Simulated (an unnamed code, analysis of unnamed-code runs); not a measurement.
# Li_i (8-fold void) in LiCl (Fm-3m), charge +1

Aim: the structure, spin and electronic states of Li_i (8-fold void) in LiCl (Fm-3m) with charge +1. The model is a cell of 54 host atoms with 1 Li put in.

Main program and level: unnamed code; plane-wave PAW DFT, PBE; relaxation and single points of a defect supercell at fixed charge in a uniform background.

## (1) Set-up

The cell holds 55 atoms: 28 Li and 27 Cl. Cell: a = 10.923 Å, b = 10.923 Å, c = 10.923 Å, α = 60.0°, β = 60.0°, γ = 60.0°. It derives from LiCl (space group Fm-3m). Nearest the centre at fractional (0.250, 0.917, 0.250): Li55 at 0.00 Å, Li21 at 2.23 Å, Cl2 at 2.23 Å, Cl32 at 2.23 Å, Cl16 at 2.23 Å, Li19 at 2.23 Å, Li3 at 2.23 Å, Cl14 at 2.23 Å. The cell carries charge +1.

Coordinates:

```xyz
55
Lattice="0.0000 7.7238 7.7238 7.7238 0.0000 7.7238 7.7238 7.7238 0.0000" Properties=species:S:1:pos:R:3 pbc="T T T"
Li    0.0000    0.0000    0.0000
Cl    2.5746    2.5746    2.5746
Li    2.5746    2.5746    0.0000
Cl    5.1492    5.1492    2.5746
Li    5.1492    5.1492    0.0000
Cl    7.7238    7.7238    2.5746
Li    2.5746    0.0000    2.5746
Cl    5.1492    2.5746    5.1492
Li    5.1492    2.5746    2.5746
Cl    7.7238    5.1492    5.1492
Li    7.7238    5.1492    2.5746
Cl   10.2984    7.7238    5.1492
Li    5.1492    0.0000    5.1492
Cl    7.7238    2.5746    7.7238
Li    7.7238    2.5746    5.1492
Cl   10.2984    5.1492    7.7238
Li   10.2984    5.1492    5.1492
Cl   12.8730    7.7238    7.7238
Li    0.0000    2.5746    2.5746
Cl    2.5746    5.1492    5.1492
Li    2.5746    5.1492    2.5746
Cl    5.1492    7.7238    5.1492
Li    5.1492    7.7238    2.5746
Cl    7.7238   10.2984    5.1492
Li    2.5746    2.5746    5.1492
Cl    5.1492    5.1492    7.7238
Li    5.1492    5.1492    5.1492
Cl    7.7238    7.7238    7.7238
Li    7.7238    7.7238    5.1492
Cl   10.2984   10.2984    7.7238
Li    5.1492    2.5746    7.7238
Cl    7.7238    5.1492   10.2984
Li    7.7238    5.1492    7.7238
Cl   10.2984    7.7238   10.2984
Li   10.2984    7.7238    7.7238
Cl   12.8730   10.2984   10.2984
Li    0.0000    5.1492    5.1492
Cl    2.5746    7.7238    7.7238
Li    2.5746    7.7238    5.1492
Cl    5.1492   10.2984    7.7238
Li    5.1492   10.2984    5.1492
Cl    7.7238   12.8730    7.7238
Li    2.5746    5.1492    7.7238
Cl    5.1492    7.7238   10.2984
Li    5.1492    7.7238    7.7238
Cl    7.7238   10.2984   10.2984
Li    7.7238   10.2984    7.7238
Cl   10.2984   12.8730   10.2984
Li    5.1492    5.1492   10.2984
Cl    7.7238    7.7238   12.8730
Li    7.7238    7.7238   10.2984
Cl   10.2984   10.2984   12.8730
Li   10.2984   10.2984   10.2984
Cl   12.8730   12.8730   12.8730
Li    9.0111    3.8619    9.0111
```

The host's dielectric constants go in as inputs: 3.15 for the electrons alone, 9.35 with the ions, computed on the host (DFPT, PBEsol, on the LDA cell), and a cell off the functional's own equilibrium shifts the ionic part.

The cell's shortest repeat is 10.9 Å.

## (2) Geometry, PBE

Random displacements of about 0.05 Å break the site symmetry at the start, so that the relaxation can reach a distorted minimum if there is one. Forces are taken at the zone centre alone. The cell holds 1 electron fewer than the neutral one, with a uniform background that keeps it neutral on the whole.

Input file qp1.relax_smeared/input.yaml:

```yaml
crystal:
  lattice:
    - [0.0, 2.57460719, 2.57460719]
    - [2.57460719, 0.0, 2.57460719]
    - [2.57460719, 2.57460719, 0.0]
  atoms:
    - { symbol: Li, position: [0.0, 0.0, 0.0] }
    - { symbol: Cl, position: [0.5, 0.5, 0.5] }
  supercell: [3, 3, 3]
  defects: [{ interstitial: { symbol: Li, position: [0.25, 0.916667, 0.25] } }]
total_charge: 1
basis:
  ecutwfc: 420
  xc_grid: 2
hamiltonian:
  xc: pbe
  pseudopotentials: { kind: paw, paw: { folder: soft_1 } }
kpoints:
  mp_grid: { grid: [1, 1, 1] }
scf:
  occupations: { method: fermi_dirac, width: 0.01 }
  max_iter: 80
output:
  forces: true
  charged_corrections: { epsilon: 3.15, static_epsilon: 9.35 }
relax:
  f_tol: 0.01
  max_steps: 80
  random_displacement: { amplitude: 0.05, seed: 8423 }
checkpoint:
  write: "../qp1.relax_smeared.run"
  compress: false
  write_wavefunctions: true
  write_every: 100000
```

The run is started by

```sh
$ dft run input.yaml --threads 4 --pin off --max-ram 7536MiB --backend cpu --events-out ev --progress --plain --runs-dir out
```

Numbers of over 12 decimals in the logs are rounded to 6 here.

The program printed:

```text
[... repeated set-up lines and file paths are left out, and long positions are rounded to six places ...]
Engine: dft, aarch64-unknown-linux-gnu
Pseudopotentials: kind: paw
Pseudopotential: Li, paw, valence charge 3, recommended cutoff 420 eV (normal), soft_1/Li.paw
Pseudopotential: Cl, paw, valence charge 7, recommended cutoff 420 eV (normal), soft_1/Cl.paw
Functional definition: PBE
  parameter kappa = 0.804
  parameter beta = 0.066725
  exchange = pbe_x(kappa = kappa, mu = beta*pi^2/3)
  correlation = pbe_c(beta = beta)
Crystal: 55 atoms, lattice volume = 921.567 Å³
Basis set: ecut = 420 eV, 18053 PW (Γ), exchange–correlation on 150×150×150 points (8 copies of the dense FFT grid, shifted against one another)
Bands: 191, of which v1, the nominal top of the filled ones, is band 136 counted from 1 (135 counted from 0)
Symmetry: 1 space group operations
k-points: 1
Non-local potential: Li, projectors of the file, l = 0: 3, l = 1: 2, l = 2: 1
Non-local potential: Cl, projectors of the file, l = 0: 2, l = 1: 2, l = 2: 1
PAW form: soft (Blöchl's): semilocal exchange-correlation on the pseudo side does not see the compensation charge
PAW one-centre angular grid: Li, 110 points (default); XC on 96 Gauss nodes
PAW one-centre angular grid: Cl, 110 points (default); XC on 64 Gauss nodes
Initial density: superposition of atomic densities (chi_scale 0.1, normalization cell, long waves kept (reshape's long-wave potential 0.17 eV rms))
Initial wavefunctions: pseudopotential atomic-orbital guess
Functional: x = pbe(κ = 0.804, μ = 0.219515), c = pbe(β = 0.066725)
SCF iter   1: F=—  HF=-34978.783315 eV  |F-HF|=—  |Δ(HF+E_count)|=         —  Δρ=3.19e-2  dr2=9.22e0  ethr=3.10e-3  ⟨swp⟩=10.0  Hψ=898  notcnv=0  defer=30
preconditioner: auto → Resta (q_TF=auto, 2.226 Å⁻¹)  ε∞=3.0  [insulator: Δε(μ)=5.278 eV  Ē_g=12.627 eV  σ=0.010 eV  W_gap=1.00  n_scr=168 (ndim 8)  ℏωp=18.0 eV  f_vac=0.000  D(μ)=0.00/eV (n_scr^D=0)  ε∞_Penn≈3.0]
SCF iter   2: F=—  HF=-34978.668605 eV  |F-HF|=—  |Δ(HF+E_count)|=   1.15e-1  Δρ=1.75e-2  dr2=2.33e0  ethr=3.10e-3  ⟨swp⟩=3.0  Hψ=308  notcnv=0  defer=51
SCF iter   3: F=—  HF=-34978.698891 eV  |F-HF|=—  |Δ(HF+E_count)|=   3.03e-2  Δρ=3.06e-3  dr2=1.06e-1  ethr=8.55e-4  ⟨swp⟩=3.0  Hψ=229  notcnv=0  defer=51
SCF iter   4: F=—  HF=-34978.733722 eV  |F-HF|=—  |Δ(HF+E_count)|=   3.48e-2  Δρ=7.10e-4  dr2=3.83e-3  ethr=3.88e-5  ⟨swp⟩=3.0  Hψ=308  notcnv=0  defer=51
SCF iter   5: F=—  HF=-34978.740364 eV  |F-HF|=—  |Δ(HF+E_count)|=   6.64e-3  Δρ=1.37e-4  dr2=1.65e-4  ethr=1.41e-6  ⟨swp⟩=2.0  Hψ=252  notcnv=0  defer=51
SCF iter   6: F=—  HF=-34978.740379 eV  |F-HF|=—  |Δ(HF+E_count)|=   1.46e-5  Δρ=2.27e-5  dr2=4.12e-6  ethr=6.06e-8  ⟨swp⟩=2.0  Hψ=248  notcnv=0  defer=51
SCF iter   7: F=-34978.740388 eV  HF=-34978.740387 eV  |F-HF|=1.18e-7  |Δ(HF+E_count)|=   8.86e-6  Δρ=5.95e-6  dr2=3.88e-7  ethr=9.19e-10  ⟨swp⟩=4.0  Hψ=548  notcnv=0
SCF 1 converged in 7 iterations: F = -34978.740388 eV  dr2 = 3.88e-7
  greatest PAW one-centre occupation: 1.000 electrons in one spin orbital (limit 2), on the Li atom at site 54 (counted from 0), in its partial waves of l = 0
relax step   1: F+E_penalty+E_count = -34978.74038757 eV  Δ(F+E_penalty+E_count) = +0.000e0 eV  max|allowed force component| = 9.120e-1 eV/Å  Δτ_max = 0.0000 Å  (7 SCF iters, dr2 threshold 2.50e-6 eV, accepted)
[... the SCF cycles and remarks between the steps are left out from here to the last step ...]
relax step   2: F+E_penalty+E_count = -34979.75659513 eV  Δ(F+E_penalty+E_count) = -1.016e0 eV  max|allowed force component| = 3.957e-1 eV/Å  Δτ_max = 0.1970 Å  (5 SCF iters, dr2 threshold 5.20e-5 eV, accepted)
relax step   3: F+E_penalty+E_count = -34980.05740887 eV  Δ(F+E_penalty+E_count) = -3.008e-1 eV  max|allowed force component| = 1.093e-1 eV/Å  Δτ_max = 0.2000 Å  (6 SCF iters, dr2 threshold 9.79e-6 eV, accepted)
relax step   4: F+E_penalty+E_count = -34980.08846092 eV  Δ(F+E_penalty+E_count) = -3.105e-2 eV  max|allowed force component| = 4.962e-3 eV/Å  Δτ_max = 0.0968 Å  (7 SCF iters, dr2 threshold 9.11e-7 eV, accepted)
iter 1 solved again at ethr=1.86e-11 eV; its pass at ethr=3.10e-3 eV (dr2=5.07e-8 eV) is discarded
SCF iter   1: F=—  HF=-34980.088527 eV  |F-HF|=—  |Δ(HF+E_count)|=         —  Δρ=2.33e-6  dr2=5.03e-8  ethr=1.86e-11  ⟨swp⟩=1.0  Hψ=529  notcnv=0  defer=46
SCF iter   2: F=-34980.088461 eV  HF=-34980.088461 eV  |F-HF|=4.76e-9  |Δ(HF+E_count)|=   6.61e-5  Δρ=1.13e-6  dr2=1.39e-8  ethr=1.85e-11  ⟨swp⟩=5.0  Hψ=589  notcnv=0
SCF 5 converged in 2 iterations: F = -34980.088461 eV  dr2 = 1.39e-8
relax step   5: F+E_penalty+E_count = -34980.08846093 eV  Δ(F+E_penalty+E_count) = -6.170e-9 eV  max|allowed force component| = 4.964e-3 eV/Å  Δτ_max = 0.0000 Å  (2 SCF iters, accepted)
NSCF: frozen V_eff on 1 k-points
the band table was solved once a step of the walk had ended and its energy, with any forces and stress, was formed, with the checks that follow a solve (1165 applications of the Hamiltonian). They found nothing against the state; [...]
SCF converged after 2 iterations
Free energy (F): -34980.088461 eV
Harris-Foulkes:  -34980.088461 eV  (|F-HF|=4.76e-9)
Internal energy: -34980.088461 eV  (E = F + TS)
E sigma→0 (E₀):  -34980.088461 eV
Fermi energy:    4.802311 eV
--- Per-component energies (eV) ---
  E_band       = -2874.510839
  E_kinetic    = 4607.122332
  E_local      = -9019.901654  (includes V_loc(G=0)·N_el)
  E_nonlocal   = 290.539168
  E_hartree    = 2657.925169
  E_xc         = -3172.055973
  E_vxc        = -3494.966173  (∫ρ·V_xc dr)
  E_paw        = -18474.319128  (= ΣΔE_a)
  E_vpaw       = -573.167846  (= ΣTr[D̂ρ^β])
  E_aug_tail   = 0.009789  (compensation charges beyond the density's cutoff)
  E_ewald      = -11869.408163
  E_smearing   = -0.000000  (= −TS)
  E_closure    = 0.000000  (closes the sum)
  E_deformation_potential = 11.408089  (in the stress; not in F)
  Σ components = -34980.088461   (vs F -34980.088461, Δ=0.00e0)
--- Forces (eV/Å), atoms counted from 1 ---
  atom   1  Li    -0.00245704     0.00464316    -0.00095943
  atom   2  Cl    -0.00019066     0.00053109     0.00262533
  atom   3  Li     0.00011136     0.00150121    -0.00057263
  [... 10 atoms left out ...]
  atom  14  Cl     0.00089701    -0.00266107    -0.00379119
  [... 1 atom left out ...]
  atom  16  Cl    -0.00118866     0.00109300    -0.00248065
  [... 2 atoms left out ...]
  atom  19  Li    -0.00240354    -0.00122041     0.00259090
  [... 1 atom left out ...]
  atom  21  Li    -0.00095861    -0.00162079    -0.00086978
  [... 3 atoms left out ...]
  atom  25  Li     0.00217748    -0.00087792    -0.00392026
  [... 6 atoms left out ...]
  atom  32  Cl    -0.00075592     0.00137341     0.00104575
  atom  33  Li     0.00190728     0.00076940     0.00040319
  [... 21 atoms left out ...]
  atom  55  Li    -0.00130353    -0.00125205    -0.00224218
  max |Σ_I F_I| component: 8.20e-6 eV/Å
--- Charged-cell corrections in eV (Makov–Payne, q = +1.000 e, ε = 9.350) ---
  F (periodic)     = -34980.088461  (uncorrected; the corrections below are reported, never added to it)
  E_corr1          = +0.228546  (monopole, q²α_M/2εL)
  F Makov-Payne    = -34979.859915  (F + E_corr1; no measured alignment; for a localised charge, not one spread in a band: unchecked)
  no potential alignment in this run, which stands beside a crystal: run the host's input off dft write-host-input, and read the two finished runs by dft place-levels (neither reads a slab, a wire or a sheet, whose cell leaves a vacuum)
--- Band table (eV) ---
  k-point 0: bands = ["-41.9407", "-41.9401", "-41.9398", "-41.9395", [... 183 left out ...] "12.0103", "12.1069", "12.1082", "12.1113"]
--- Relaxed structure (5 steps of the walk, 5 accepted, 0 SCFs on fresh bases) ---
  F+E_penalty+E_count = -34980.08846093 eV   max|allowed force component| = 4.964e-3 eV/Å
  atoms:
    - { symbol: Li, position: [-0.002193, 0.000735, -0.003212] }
    - { symbol: Cl, position: [0.166139, 0.167927, 0.165731] }
    - { symbol: Li, position: [-0.049911, 0.017197, 0.349007] }
    [... 10 atoms left out ...]
    - { symbol: Cl, position: [0.167494, 0.832934, 0.165489] }
    [... 1 atom left out ...]
    - { symbol: Cl, position: [0.166811, 0.833446, 0.500580] }
    [... 2 atoms left out ...]
    - { symbol: Li, position: [0.350109, 0.016202, -0.050600] }
    [... 1 atom left out ...]
    - { symbol: Li, position: [0.350519, 0.016565, 0.350240] }
    [... 3 atoms left out ...]
    - { symbol: Li, position: [0.334249, 0.337335, -0.003158] }
    [... 6 atoms left out ...]
    - { symbol: Cl, position: [0.501605, 0.832735, 0.165604] }
    - { symbol: Li, position: [0.350680, 0.616389, 0.348601] }
    [... 21 atoms left out ...]
    - { symbol: Li, position: [0.250570, 0.916895, 0.249599] }
```

Run time: 19 s. Hardware: 4 threads of Arm Neoverse V1, shared host; peak memory 0.92 GiB; 69 s of CPU time.

The steps of the relaxation:

```tsv
step	energy less that of the first step (eV)	largest force component (eV/Å)
1	0.0000	0.9120
2	-1.0162	0.3957
3	-1.3170	0.1093
4	-1.3481	0.0050
5	-1.3481	0.0050
```

The atoms that moved most (Å, from the sites as typed, ahead of the random displacement, the mean shift of all atoms taken out):

```tsv
atom	dx	dy	dz	length
Li21	0.265	0.266	0.258	0.455
Li3	0.260	-0.262	-0.255	0.449
Li33	-0.264	0.255	-0.257	0.448
Li19	-0.260	-0.259	0.252	0.445
Li49	-0.038	0.014	0.015	0.043
Li1	-0.013	-0.039	-0.014	0.043
Li31	-0.037	-0.015	-0.015	0.042
Li35	0.014	0.037	-0.015	0.042
```

The largest force component ends at 0.0050 eV/Å, within the tolerance of 0.01 eV/Å. The energy fell by 1.35 eV, counted from the randomly displaced start.

Neighbours of Li55 at the end:

```tsv
atom	distance (Å)
Cl16	2.238
Cl2	2.239
Cl32	2.239
Cl14	2.240
Li19	2.677
Li21	2.678
Li3	2.680
Li33	2.680
```

(Part 1 of 2 ends here.)

[Logs are printed without paths, hosts, clocks, repeated set-up lines and the standing remarks that a program may print on its own settings, such as how far it seeks lower states.]

[Hosts, paths, dates, database ids (printed as entryN), source tags and the programs' standing remarks are cut or masked in the printed files.]

[A defect's name tells the site on which it was built; relaxed atoms can leave that site.]

[For some hosts the program warned that the k-mesh of the response run may be too coarse for force constants and the static dielectric constant; such warnings are not shown here.]
